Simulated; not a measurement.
# The substitutional impurity Be_K in KCl (Fm-3m) at charge +1, part 2 of 2

Aim: the structure, spin and electronic states of Be_K in KCl (Fm-3m) with charge +1. The model is a cell of 54 host atoms with 1 K taken out and 1 Be put in.

Plane-wave PAW DFT, PBEsol; relaxation and single points of a defect supercell at fixed charge in a uniform background.

So far: Starting point; Relaxing the atoms, PBEsol.

## Step 3: Single point

Level of this step: plane-wave PAW DFT, PBEsol; single point of a charged defect supercell on the structure relaxed with PBEsol.

Defect states can disperse in a cell of this size, so the energy is taken again at a 2×2×2 shifted mesh, on the relaxed structure. This run also reports how far each state near the gap is spread.

The sampling is now a 2×2×2 shifted mesh.

The input, qp1.point/input.yaml:

```yaml
crystal:
  checkpoint: "../qp1.relax.run"
  host: checkpoint
total_charge: 1
basis:
  ecutwfc: 420
  xc_grid: 2
hamiltonian:
  xc: pbesol
kpoints:
  mp_grid: { grid: [2, 2, 2], shift: [0.5, 0.5, 0.5] }
scf:
  occupations: { method: fermi_dirac, width: 0.01 }
  max_iter: 100
output:
  forces: true
  eigenvalues: true
  charged_corrections:
    epsilon: 2.38
    static_epsilon: 5.25
    defect_position: [0.666667, 0.666667, 0.333333]
  eigenstates: { localisation: true }
  populations: true
  band_densities: [{ bands: [v1, v1] }, { bands: [c1, c1] }]
  write_density: true
  write_potential: true
  volumetric_format: npy
checkpoint:
  read: "../qp1.relax.run"
  write: "../qp1.point.run"
  compress: false
  write_wavefunctions: false
  write_every: 100000
```

On the command line:

```bash
dft run input.yaml --threads 4 --pin off --max-ram 7536MiB --backend cpu --events-out ev --progress --plain --runs-dir out
```

Numbers of over 12 decimals in the logs are rounded to 6 here.

What it wrote:

```text
[...]
crystal.checkpoint: the structure is that of <dir>, a `relax` run, at its step 13: its result, under pbesol at a charge of 1 e; 54 atoms read, 0 with a starting moment; crystal.structure_sha256 for this input is
[...]
Crystal: 54 atoms, lattice volume = 1642.389 Å³
Basis set: ecut = 420 eV, 32143 PW (Γ), exchange–correlation on 180×180×180 points (8 copies of the dense FFT grid, shifted against one another)
Bands: 266, of which v1, the nominal top of the filled ones, is band 212 counted from 1 (211 counted from 0)
Symmetry: 1 space group operations
[...]
k-points: 4 of 8 (time reversal used)
[...]
iter 1 solved again at ethr=4.63e-8 eV; its pass at ethr=3.10e-3 eV (dr2=1.96e-4 eV) is discarded
[...]
SCF iter   4: F=-68255.756006 eV  HF=-68255.756006 eV  |F-HF|=7.34e-8  |Δ(HF+E_count)|=   1.88e-6  Δρ=1.17e-6  dr2=3.31e-8  ethr=2.36e-11  ⟨swp⟩=20.0  Hψ=9079  notcnv=0
SCF 1 converged in 4 iterations: F = -68255.756006 eV  dr2 = 3.31e-8
[...]
SCF converged after 4 iterations
Free energy (F): -68255.756006 eV
[...]
Internal energy: -68255.756006 eV  (E = F + TS)
E sigma→0 (E₀):  -68255.756006 eV
Fermi energy:    3.590525 eV
[...]
--- Forces (eV/Å), atoms counted from 1 ---
  atom   1  K     -0.00072275     0.00015507    -0.00172596
  atom   2  Cl    -0.00040852     0.00135349     0.00004689
  [... 18 atoms left out ...]
  atom  21  K     -0.00302059     0.00285096     0.00001169
  [... 6 atoms left out ...]
  atom  28  Cl     0.00152035    -0.00338202    -0.00493702
  [... 3 atoms left out ...]
  atom  32  Cl    -0.00034093     0.00030765     0.00030768
  [... 1 atom left out ...]
  atom  34  Cl    -0.00041335     0.00025035    -0.00023925
  [... 9 atoms left out ...]
  atom  44  Cl     0.00027369    -0.00214433    -0.00047636
  [... 1 atom left out ...]
  atom  46  Cl     0.00211315    -0.00077963     0.00058550
  [... 2 atoms left out ...]
  atom  49  K      0.00045472    -0.00001085     0.00019191
  atom  50  Cl     0.00333294    -0.00177396     0.00513980
  atom  51  Be    -0.00713626     0.00772270    -0.00029731
  [... 1 atom left out ...]
  atom  53  K      0.00051223    -0.00004177    -0.00017204
  [... 1 atom left out ...]
  max |Σ_I F_I| component: 9.85e-6 eV/Å
--- Charged-cell corrections in eV (Makov–Payne, q = +1.000 e, ε = 2.380 of the electrons, 5.250 with the ions) ---
[...]
E_corr1          = +0.740558  (monopole, q²α_M/2εL)
  F Makov-Payne    = n/a  (the rows are of the electrons' constant alone; dft place-levels tells what screens the charge)
[...]
--- Band table (eV) ---
[...]
[... further k-points left out ...]
--- Löwdin populations: 54 sites ---
  site symbol       q [e]
     0      K      8.2216
     1     Cl      7.6969
  [... 18 atoms left out ...]
    20      K      8.2359
  [... 6 atoms left out ...]
    27     Cl      7.6277
  [... 3 atoms left out ...]
    31     Cl      7.7079
  [... 1 atom left out ...]
    33     Cl      7.7079
  [... 9 atoms left out ...]
    43     Cl      7.6361
  [... 1 atom left out ...]
    45     Cl      7.6361
  [... 2 atoms left out ...]
    48      K      8.2345
    49     Cl      7.6277
    50     Be      0.5277
  [... 1 atom left out ...]
    52      K      8.2346
  [... 1 atom left out ...]
  spilling = 0.004216 (of n_electrons = 424.000000)
--- Band densities, each state counted as filled ---
  window                                       electrons  max residual (eV)  cut levels
  bands: [v1, v1]                               2.000000             3.4e-9           0
  bands: [c1, c1]                               2.000000             2.1e-4           0
```

Elapsed: 2.2 min, on 4 threads of Arm Neoverse V1, shared host; peak memory 5.7 GiB.

Under PBEsol at a 2×2×2 shifted mesh the largest force component on this structure is 0.01 eV/Å.

From eigenstates.tsv, first k-point; energies on the run's zero. The participation number counts the atoms that a state is spread over, of 54; bands count from 0.

```csv
spin,band,energy (eV),occupation,participation,largest share on,share
both,206,0.930,2.00,3.8,Cl34,0.36
both,207,0.936,2.00,4.3,Cl32,0.34
both,208,0.955,2.00,4.6,Cl32,0.33
both,209,0.977,2.00,4.5,Cl32,0.33
both,210,1.132,2.00,3.3,Cl32,0.38
both,211,1.165,2.00,3.2,Cl34,0.39
both,212,6.001,0.00,46.8,K1,0.04
both,213,6.895,0.00,25.3,K1,0.09
both,214,7.175,0.00,29.5,K29,0.07
both,215,7.357,0.00,40.5,K7,0.05
both,216,7.452,0.00,42.6,K11,0.04
```

Under PBEsol at the first k-point of a 2×2×2 shifted mesh, the highest filled state is spread over 3 of 54 atoms, and the lowest empty one, 4.84 eV above it, is spread over 47 of 54 atoms.

Löwdin populations of the atoms near the centre, and their excess over far atoms of the same element, which can also hold differences between inequivalent host sites (the log counts sites from 0):

```csv
atom,distance from the centre (Å),electrons,excess
Be51,1.00,0.528,-
Cl50,1.80,7.628,-0.069
Cl28,1.80,7.628,-0.069
Cl46,2.77,7.636,-0.061
Cl44,2.77,7.636,-0.061
Cl34,3.41,7.708,0.011
Cl32,3.41,7.708,0.011
K21,4.28,8.236,0.001
```

Smooth density of the highest filled band in the ab plane at fractional z = 0.333, through the centre, with atoms of K and Be within 0.45 Å of it.

Values in units of 1e-3 Å⁻³, 13 rows by 16 columns, each cell a mean:
```
0.0 0.0 0.0 0.0 0.0 0.2 0.2 0.4 0.8 0.5 0.1 0.0 0.0 0.0 0.0 0.0
0.0 0.0 0.0 0.0 0.0 0.1 0.5 0.6 1.6 1.6 0.3 0.1 0.1 0.0 0.0 0.0
0.0 0.0 0.0 0.0 0.0 0.1 1.2 1.7 0.7 0.6 0.2 1.9 1.5 0.2 0.0 0.0
0.0 0.0 0.0 0.0 0.0 0.0 0.5 1.2 0.6 0.1 0.2 3.2 5.7 1.4 0.1 0.0
0.1 0.0 0.0 0.0 0.1 0.1 0.0 0.1 0.8 2.0 0.4 0.2 1.0 0.7 0.1 0.1
0.0 0.0 0.0 0.0 0.0 0.0 0.0 0.1 1.1 5.7 3.2 0.2 0.0 0.0 0.0 0.0
0.0 0.0 0.0 0.0 0.0 0.0 0.0 0.0 0.1 0.9 1.4 0.2 0.0 0.0 0.0 0.0
0.0 0.0 0.0 0.0 0.0 0.0 0.0 0.0 0.0 0.0 0.1 0.1 0.0 0.0 0.0 0.0
0.0 0.0 0.0 0.0 0.0 0.0 0.0 0.0 0.0 0.0 0.1 0.1 0.0 0.0 0.0 0.0
0.0 0.0 0.0 0.0 0.0 0.0 0.0 0.0 0.0 0.0 0.0 0.1 0.0 0.0 0.0 0.0
0.0 0.0 0.0 0.0 0.0 0.0 0.0 0.0 0.0 0.0 0.0 0.0 0.0 0.0 0.0 0.0
0.0 0.0 0.0 0.0 0.1 0.0 0.0 0.0 0.0 0.0 0.0 0.0 0.0 0.0 0.0 0.0
0.0 0.0 0.0 0.0 0.2 0.2 0.0 0.0 0.0 0.0 0.1 0.0 0.0 0.0 0.0 0.0
```
Columns run along a (13.2 Å), rows up along b (13.2 Å). Atoms in or near the plane, at fractional coordinates: K at (0.00, 0.00), K at (0.02, 0.31), K at (0.00, 0.66), K at (0.34, 0.99), K at (0.34, 0.33), K at (0.33, 0.68), K at (0.65, 0.00), K at (0.67, 0.33), Be at (0.74, 0.59).

Smooth density of the lowest empty band in the ab plane at fractional z = 0.333, through the centre, with atoms of K and Be within 0.45 Å of it.

Values in units of 1e-3 Å⁻³, 13 rows by 16 columns, each cell a mean:
```
1.1 0.3 0.8 0.7 0.4 0.7 0.3 0.4 0.6 0.5 1.8 1.4 1.5 1.9 1.4 0.7
0.7 0.7 0.9 0.8 0.6 0.5 0.4 0.5 0.6 0.6 0.7 1.2 2.5 2.8 2.0 1.3
1.0 0.8 1.0 1.0 0.6 0.6 0.6 0.6 0.7 0.7 0.5 0.4 1.3 2.6 2.4 1.4
1.1 0.6 0.9 0.8 0.7 1.4 0.5 0.6 0.6 1.4 2.4 1.2 0.2 0.8 0.9 1.5
3.0 0.4 0.9 0.8 0.9 4.1 0.9 1.0 0.4 0.7 4.7 6.1 2.4 0.6 0.4 2.6
0.6 1.0 1.2 0.9 1.0 1.0 1.5 2.4 1.3 0.2 1.1 3.4 2.7 1.8 0.6 0.6
1.1 1.3 1.4 1.2 1.1 1.5 2.1 2.8 2.7 1.3 0.4 0.9 1.8 1.7 0.8 0.8
0.7 1.1 1.2 1.0 0.4 0.7 1.3 1.8 2.2 1.1 0.8 0.4 0.6 0.7 0.7 0.4
1.5 0.5 1.0 0.9 0.6 2.1 0.6 1.1 1.2 0.6 4.4 2.0 0.7 1.0 0.7 0.7
0.8 0.3 0.6 0.8 0.7 0.5 0.4 0.7 0.8 0.7 0.7 0.6 1.0 1.3 1.1 0.7
0.8 0.6 0.7 0.8 0.8 0.9 0.8 0.9 1.0 0.9 0.8 0.9 1.2 1.4 1.2 1.1
0.8 0.8 0.8 0.8 0.6 0.6 0.7 0.8 0.9 0.7 0.6 0.8 1.0 1.1 0.9 0.7
0.9 0.7 0.9 0.7 0.3 0.9 0.3 0.6 0.7 0.4 3.3 1.3 1.1 1.2 0.6 1.2
```
Columns run along a (13.2 Å), rows up along b (13.2 Å). Atoms in or near the plane, at fractional coordinates: K at (0.00, 0.00), K at (0.02, 0.31), K at (0.00, 0.66), K at (0.34, 0.99), K at (0.34, 0.33), K at (0.33, 0.68), K at (0.65, 0.00), K at (0.67, 0.33), Be at (0.74, 0.59).

Valence density in the ab plane at fractional z = 0.333, through the centre, with atoms of K and Be within 0.45 Å of it. It is the smooth field of the valence electrons, not physical close to the nuclei.

Ten even steps from '0' (0.0 e/Å³) to '9' (4.1 e/Å³), each cell a mean:
```
9841000000148972000000147851000000026
2320000000002442000000001221000000001
0000000000000000000000000000000000000
0000000000000000000000000000000000000
0000000000000000000000000000000000000
0000000000010000000000000000000000000
3100000001465200000000000001000000134
9620000000489830000000000000000000159
9841000000147741000000000000000000026
2320000000001110000000110000000000000
0000000000000000000000000000000000000
0000000000000000000000000000000000000
0000000000000000000000000000000000000
0000000000000000000000000000000000000
1000000000344100000000244200000000012
8620000000389830000000279951000000026
9972000000148861000000037972000000015
3653000000001321000000001231000000001
0010000000000000000000000000000000000
0000000000000000000000000000000000000
0000000000000000000000000000000000000
0000000000000000000000000000000000000
3100000000133100000001354200000000134
9620000000379730000000389830000000159
```
Columns run along a (13.2 Å), rows up along b (13.2 Å). Atoms in or near the plane, at fractional coordinates: K at (0.00, 0.00), K at (0.02, 0.31), K at (0.00, 0.66), K at (0.34, 0.99), K at (0.34, 0.33), K at (0.33, 0.68), K at (0.65, 0.00), K at (0.67, 0.33), Be at (0.74, 0.59).

From the caveats of place-levels on the PBEsol run of this state at a 2×2×2 shifted mesh, each cut to its opening words:

- charge +1: it parts from the run at its places by a charge that spreads by about 4 Å along one vector (1.9 Å or more is wide), by its potential at epsilon 2.38, taken for [...]
- charge +1: its alignment with the host at atomic sites is doubtful: the cell is too small to show whether the defect's potential has decayed: take a larger one

## Step 4: Results

| Quantity | Value |
| --- | --- |
| charge | +1 |
| total moment | none, the run has no spin polarisation |
| energy gained in the first finished relaxation of this state as set up | 4.99 eV, from the randomly displaced start |
| largest displacement from the ideal sites | 1.32 Å |
| neighbours of Be51 | Cl 2.03, Cl 2.03, Cl 2.09, Cl 2.09, K 3.71, K 4.00, K 4.00, K 4.00, K 4.00 Å |
| move of Be51 off its site | 0.99 Å |
| highest filled state at the first k-point | spread over 3 of 54 atoms |
| lowest empty state at the first k-point | 4.84 eV above it, spread over 47 of 54 atoms |

In words: At charge +1 the cell relaxes by 4.99 eV from its start (a figure that depends in part on that start) in its first finished relaxation; after the last one (PBEsol) atoms stand up to 1.32 Å from the ideal sites; at the first k-point the highest filled state is spread over 3 of 54 atoms and the lowest empty one lies 4.84 eV above it. place-levels (PBEsol) holds charge +1 at 0 μB, and puts (+1/0) at 4.91 eV above the valence top, with a gap of 5.10 eV. The energy fell by 4.994 eV from the randomly displaced start; against the sites as typed, Cl28 ends farthest off, by 1.32 Å, once the mean shift is taken out. Be51 ends 1.00 Å from where it was put, so the defect's name tells the start alone. Against a neutral run at the same places, place-levels reads the difference in charge as wide (4.03 Å where it is widest against the cell, wide from 1.87 Å); the carrier so read can be that of either run. Limits: PBEsol makes the gap too small and tends to spread out bound carriers.

[Logs are printed without paths, hosts, clocks, repeated set-up lines and the standing remarks that a program may print on its own settings, such as how far it seeks lower states.]

[Hosts, paths, dates, database ids (printed as entryN), source tags and the programs' standing remarks are cut or masked in the printed files.]

[A defect's name tells the site on which it was built; relaxed atoms can leave that site.]

[For some hosts the program warned that the k-mesh of the response run may be too coarse for force constants and the static dielectric constant; such warnings are not shown here.]
